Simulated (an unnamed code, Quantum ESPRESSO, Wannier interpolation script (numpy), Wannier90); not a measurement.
# IrPt: intrinsic spin Hall effect, part 2 of 3

Wanted: a Wannier model of IrPt with spin–orbit coupling and its spin Hall conductivity.

Quantum ESPRESSO and Wannier90; PBE, plane waves, spinors with spin–orbit coupling; Wannier interpolation.

So far. Step 2 (Self-consistent run): The run, held to time reversal, converged; its Fermi energy lies at 23.80 eV on this program's zero.

### Step 7. Check of the interpolation

Level of this step: PBE plane-wave DFT on spinors with spin-orbit coupling, PseudoDojo norm-conserving fully relativistic potentials; Wannier interpolation (Wannier90).

Before any sum the model is held against the path.

The input, w.win:

```
(the same file with)
geninterp = true
```

Started as:

```
$ OMP_NUM_THREADS=1 postw90.x w > geninterp.out
```

The program printed:

```text
[excerpt: banners, tables of k-points and intermediate centres left out]
                                    SYSTEM
                                    ------
                              Lattice Vectors (Ang)
                    a_1     1.392425   0.803917   4.499697
                    a_2    -1.392425   0.803917   4.499697
                    a_3     0.000000  -1.607834   4.499697
                   Unit Cell Volume:      30.22160  (Ang^3)
                        Reciprocal-Space Vectors (Ang^-1)
                    b_1     2.256203   1.302619   0.465452
                    b_2    -2.256203   1.302619   0.465452
                    b_3     0.000000  -2.605238   0.465452
 *----------------------------------------------------------------------------*
 |   Site       Fractional Coordinate          Cartesian Coordinate (Ang)     |
 +----------------------------------------------------------------------------+
 | ir   1   0.00000   0.00000   0.00000   |    0.00000   0.00000   0.00000    |
 | pt   1   0.50000   0.50000   0.50000   |    0.00000   0.00000   6.74955    |
 *----------------------------------------------------------------------------*
 *-------------------------------- POSTW90 -----------------------------------*
 |  Number of Wannier Functions               :                36             |
 |  Number of electrons per state             :                 1             |
 |  Scissor shift applied to conduction bands :             0.000             |
 |  Number of valence bands                   :       not defined             |
 |  Fermi energy (eV)                         :             0.000             |
 |  Output verbosity (1=low, 5=high)          :                 1             |
 |  Timing Level (1=low, 5=high)              :                 1             |
[... cut ...]
 *----------------------------------------------------------------------------*
 *----------------------------------------------------------------------------*
 *------------------------Generic Band Interpolation--------------------------*
 |  Compute Properties at given k-points      :                 T             |
 |  Calculate band gradients                  :                 F             |
 |  Write data into a single file             :                 T             |
 *----------------------------------------------------------------------------*
 *---------------------------------- K-MESH ----------------------------------*
 +----------------------------------------------------------------------------+
 |                    Distance to Nearest-Neighbour Shells                    |
 |                    ------------------------------------                    |
 |          Shell             Distance (Ang^-1)          Multiplicity         |
 |          -----             -----------------          ------------         |
 +----------------------------------------------------------------------------+
 | The b-vectors are chosen automatically                                     |
 | The following shells are used:                       1,  2                 |
 +----------------------------------------------------------------------------+
 |                        Shell   # Nearest-Neighbours                        |
 |                        -----   --------------------                        |
 |                          1               2                                 |
 |                          2               6                                 |
 +----------------------------------------------------------------------------+
 | Completeness relation is fully satisfied [Eq. (B1), PRB 56, 12847 (1997)]  |
 +----------------------------------------------------------------------------+
 |                  b_k Vectors (Ang^-1) and Weights (Ang^2)                  |
 |                  ----------------------------------------                  |
 |            No.         b_k(x)      b_k(y)      b_k(z)        w_b           |
 |            ---        --------------------------------     --------        |
 +----------------------------------------------------------------------------+
 |                           b_k Directions (Ang^-1)                          |
 |                           -----------------------                          |
 |            No.           x           y           z                         |
 |            ---        --------------------------------                     |
 +----------------------------------------------------------------------------+
 Reading restart information from file w.chk :
 written on   at 23:05:34 ... done
 *---------------------------------------------------------------------------*
 |                      Generic Band Interpolation routines                  |
 *---------------------------------------------------------------------------*
 |                                All done.                                  |
 *---------------------------------------------------------------------------*
 *===========================================================================*
 *===========================================================================*
 All done: postw90 exiting
```

Wannier model against the run's bands. The electronic bands at the labelled points (eV, zero at the Fermi level; # counts the bands kept):

| point | #17 | #18 | #19 | #20 | #21 | #22 | #23 | #24 |
| --- | --- | --- | --- | --- | --- | --- | --- | --- |
| Γ | -1.26 | -1.26 | -0.70 | -0.70 | 0.19 | 0.19 | 0.79 | 0.79 |
| halfway | -1.54 | -1.54 | -1.45 | -1.45 | -0.28 | -0.28 | 0.25 | 0.25 |
| T | -2.02 | -2.02 | -1.44 | -1.44 | -0.96 | -0.96 | -0.41 | -0.41 |
| halfway | -1.47 | -1.47 | -0.70 | -0.70 | 0.77 | 0.77 | 0.90 | 0.90 |
| H2 | -0.16 | -0.16 | 0.35 | 0.35 | 5.19 | 5.19 | 5.37 | 5.37 |
| halfway | -0.29 | -0.29 | 0.25 | 0.25 | 4.73 | 4.73 | 5.78 | 5.78 |
| H0 | -0.16 | -0.16 | 0.35 | 0.35 | 5.19 | 5.19 | 5.37 | 5.37 |
| halfway | -0.25 | -0.25 | -0.04 | -0.04 | 3.78 | 3.78 | 4.21 | 4.21 |
| L | -0.13 | -0.13 | 1.06 | 1.06 | 2.84 | 2.84 | 3.72 | 3.72 |
| halfway | -1.75 | -1.75 | -0.60 | -0.60 | -0.17 | -0.17 | 4.22 | 4.22 |
| Γ | -1.26 | -1.26 | -0.70 | -0.70 | 0.19 | 0.19 | 0.79 | 0.79 |

The same for DFT:

| point | #17 | #18 | #19 | #20 | #21 | #22 | #23 | #24 |
| --- | --- | --- | --- | --- | --- | --- | --- | --- |
| Γ | -1.26 | -1.26 | -0.70 | -0.70 | 0.19 | 0.19 | 0.79 | 0.79 |
| T | -2.02 | -2.02 | -1.44 | -1.44 | -0.96 | -0.96 | -0.41 | -0.41 |
| H2 | -0.16 | -0.16 | 0.35 | 0.35 | 5.07 | 5.07 | 5.26 | 5.26 |
| H0 | -0.16 | -0.16 | 0.35 | 0.35 | 5.07 | 5.07 | 5.26 | 5.26 |
| L | -0.13 | -0.13 | 1.06 | 1.06 | 2.84 | 2.84 | 3.62 | 3.62 |
| Γ | -1.26 | -1.26 | -0.70 | -0.70 | 0.19 | 0.19 | 0.79 | 0.79 |

Numbers from this step:

```
miss along the path near the Fermi energy, r.m.s.  : 0.0018 eV
miss along the path near the Fermi energy, largest : 0.0125 eV
```

### Step 8. Sums over the zone

The spin Berry curvature peaks sharply where spin–orbit coupling splits states near the Fermi energy, so the sum is repeated on finer meshes, and a temperature smooths the occupation step.

A script takes Wannier90's subspace and gauge as they are, with no iterations of its own, and reads the exact spin matrices. Pairs of states closer than 0.02 eV are damped in the spin and orbital sums (the key broadening serves the optics alone). Meshes are rounded to multiples of the Wannier mesh, and the results are averaged over the point group, which imposes its zeros and equalities. 

The input, berry.in:

```
seed = w
model = wannier90
reduce_mesh = true
fermi_energy = 23.80052
temperature = 300
threads = 2
electrons = 19
meshes = 18 18 18  36 36 36  54 54 54
outer_window = 13.17 65.35
frozen_window = 13.17 26.8
broadening = 0.05
```

Started as:

```
$ python berry.py berry.in
```

The program printed:

```text
Wannier interpolation of Berry-phase quantities

 bands 74, functions 36, k-points 216 (6 6 6), neighbours 8
 states in the outer window: 66 to 72; frozen: 20 to 24
 subspace: Omega_I = 29.5747 A^2 [...]; least singular value of the projections 1.10e-01; [...]; share on the trial orbitals 0.9917
 total spread 50.8438 A^2
   n      centre (A)                     spread (A^2)
   1    0.0000    0.0000    0.0000     1.9954
   2    0.0000    0.0000    0.0000     1.9954
   3    0.0000    0.0000    0.0000     2.2909
   4    0.0000    0.0000    0.0000     2.2909
   5    0.0000    0.0000    0.0000     2.1622
   6    0.0000    0.0000    0.0000     2.1622
[...]
sums are averaged over 24 operations of the point group (12 with time reversal)
 Fermi level of the model for 19 electrons at 300 K: 23.8127 eV (+12 meV from the typed one)
 model ready after 22 s

 anomalous Hall conductivity at the Fermi level (S/cm)
   mesh            T = 0: yz          zx          xy    |  T: yz          zx          xy       seconds   points summed
   18   18   18          0.0         0.0         0.0  |         0.0         0.0         0.0      17.7      5832
   36   36   36          0.0         0.0         0.0  |         0.0         0.0         0.0      20.6      6912
   54   54   54          0.0         0.0         0.0  |         0.0         0.0         0.0      54.2     18360
 mesh 18 18 18: spin Hall z:xy x:yz y:zx     778.7    1299.1    1047.8; orbital    2480.3    3140.4    3641.3; Nernst   0.000   0.000   0.000
 mesh 36 36 36: spin Hall z:xy x:yz y:zx     738.9    1242.7    1006.0; orbital    2492.0    3165.1    3620.2; Nernst   0.000   0.000   0.000
 mesh 54 54 54: spin Hall z:xy x:yz y:zx     742.9    1230.2     988.8; orbital    2495.8    3162.5    3639.6; Nernst   0.000   0.000   0.000
 largest part removed by the averaging on the shifted mesh 18 18 18 (noise of model and mesh): ahc 0, shc 39, ohc 69

 at the Fermi level, T = 300 K: states below 18.998, density of states 2.671 /eV a cell
[...]
plasma energies xx yy zz (eV):    7.130    7.130    7.327
[...]
spin Hall conductivity ((hbar/e) S/cm); rows current, columns field
   x       -17.1        0.0        0.0
             0.0       17.1     1230.2
             0.0     -988.8        0.0
   y         0.0       17.1    -1230.2
            17.1        0.0        0.0
           988.8        0.0        0.0
   z         0.0      742.9        0.0
          -742.9        0.0        0.0
             0.0        0.0        0.0
 orbital (atom-centred) Hall conductivity ((hbar/e) S/cm); rows current, columns field
   x       -25.9        0.0        0.0
             0.0       25.9     3162.5
             0.0    -3639.6        0.0
   y         0.0       25.9    -3162.5
            25.9        0.0        0.0
          3639.6        0.0        0.0
   z         0.0     2495.8        0.0
         -2495.8        0.0        0.0
             0.0        0.0        0.0
[...]
done after 114 s
```

Wall time 1.9 min (2 threads); peak memory 0.74 GiB.

The model follows the run's bands within 1.5 eV of the Fermi energy to 1.8 meV r.m.s. and 12 meV at worst, inside the 50 and 400 meV that were set as limits.

On the meshes from coarse to fine the spin Hall component z:xy at 300 K reads 779, 739 and 743 (hbar/e) S/cm. The last step changes it by under 1 %, so at the Fermi energy the sum has settled for this model.

T = 300 K, mesh [54, 54, 54]. The spin Hall conductivity by shift of the Fermi energy, zero at the neutral filling; values in (hbar/e) S/cm:

| shift of the Fermi energy (eV) | z:xy | x:yz | y:zx |
| --- | --- | --- | --- |
| -1.50 | -423 | -270 | -332 |
| -1.40 | -347 | -368 | -353 |
| -1.35 | -249 | -382 | -345 |
| -1.25 | -49.3 | -353 | -308 |
| -1.20 | -3.3 | -318 | -269 |
| -1.10 | 53.7 | -265 | -203 |
| -1.00 | 137 | -216 | -128 |
| -0.95 | 191 | -200 | -96.1 |
| -0.85 | 280 | -156 | -24.6 |
| -0.75 | 406 | -102 | 48 |
| -0.70 | 470 | -78.7 | 74.3 |
| -0.60 | 597 | -20.3 | 117 |
| -0.55 | 661 | 10.3 | 138 |
| -0.45 | 783 | 85 | 179 |
| -0.35 | 909 | 245 | 296 |
| -0.30 | 909 | 351 | 376 |
| -0.20 | 686 | 624 | 560 |
| -0.10 | 600 | 923 | 770 |
| -0.05 | 661 | 1073 | 878 |
| 0.00 | 743 | 1230 | 989 |
| 0.05 | 830 | 1373 | 1087 |
| 0.10 | 917 | 1503 | 1176 |
| 0.20 | 1114 | 1752 | 1337 |
| 0.30 | 1356 | 1960 | 1557 |
| 0.35 | 1461 | 2046 | 1659 |
| 0.45 | 1636 | 2133 | 1819 |
| 0.55 | 1735 | 2107 | 1868 |
| 0.60 | 1754 | 2059 | 1848 |
| 0.70 | 1752 | 1945 | 1770 |
| 0.75 | 1754 | 1902 | 1723 |
| 0.85 | 1731 | 1847 | 1599 |
| 0.95 | 1657 | 1847 | 1529 |
| 1.00 | 1625 | 1868 | 1531 |
| 1.10 | 1589 | 1851 | 1499 |
| 1.20 | 1494 | 1694 | 1414 |
| 1.25 | 1442 | 1577 | 1352 |
| 1.35 | 1331 | 1402 | 1259 |
| 1.40 | 1272 | 1337 | 1221 |
| 1.50 | 1132 | 1146 | 1070 |

The orbital current is built from atom-centred L of all projected shells; its size, and at times its sign, hang on that choice and on the model.

T = 300 K, mesh [54, 54, 54]. Table of orbital Hall conductivity by shift of the Fermi energy, zero at the neutral filling; values in (hbar/e) S/cm:

| shift of the Fermi energy (eV) | z:xy | x:yz | y:zx |
| --- | --- | --- | --- |
| -1.50 | 5144 | 5076 | 5326 |
| -1.40 | 5122 | 5209 | 5350 |
| -1.30 | 5076 | 5300 | 5250 |
| -1.20 | 5042 | 5329 | 5351 |
| -1.10 | 5016 | 5366 | 5543 |
| -1.00 | 4938 | 5368 | 5676 |
| -0.90 | 4876 | 5389 | 5783 |
| -0.80 | 4731 | 5358 | 5832 |
| -0.65 | 4493 | 5284 | 5776 |
| -0.55 | 4256 | 5198 | 5638 |
| -0.45 | 3946 | 5100 | 5450 |
| -0.35 | 3420 | 4899 | 5219 |
| -0.25 | 2943 | 4576 | 4939 |
| -0.15 | 2676 | 4099 | 4482 |
| -0.05 | 2536 | 3491 | 3943 |
| 0.00 | 2496 | 3162 | 3640 |
| 0.05 | 2437 | 2847 | 3326 |
| 0.15 | 2248 | 2214 | 2651 |
| 0.25 | 1982 | 1552 | 1861 |
| 0.35 | 1624 | 918 | 983 |
| 0.45 | 1238 | 371 | 225 |
| 0.55 | 925 | -79.1 | -231 |
| 0.65 | 715 | -484 | -525 |
| 0.80 | 337 | -1031 | -772 |
| 0.90 | 48.9 | -1192 | -841 |
| 1.00 | -214 | -1162 | -859 |
| 1.10 | -497 | -1105 | -906 |
| 1.20 | -722 | -1179 | -926 |
| 1.30 | -883 | -1238 | -878 |
| 1.40 | -908 | -1239 | -804 |
| 1.50 | -949 | -1235 | -841 |

(Part 2 of 3 ends here.)

[Logs and program files are shortened in this print: banners, set-up blocks, solver, clock and traceback lines can be left out without a mark of their own.]

[Logs are printed without paths, hosts, clocks, repeated set-up lines and the standing remarks that a program may print on its own settings, such as how far it seeks lower states.]

[Hosts, paths, dates, database ids (printed as entryN), source tags and the programs' standing remarks are cut or masked in the printed files.]

[Where a cell is said to come from a database of computed structures, the database is the Materials Project.]

[Lattice constants of own cells that a recipe calls measured were typed without a cited source.]

[This study's Quantum ESPRESSO runs used version 7.5.]
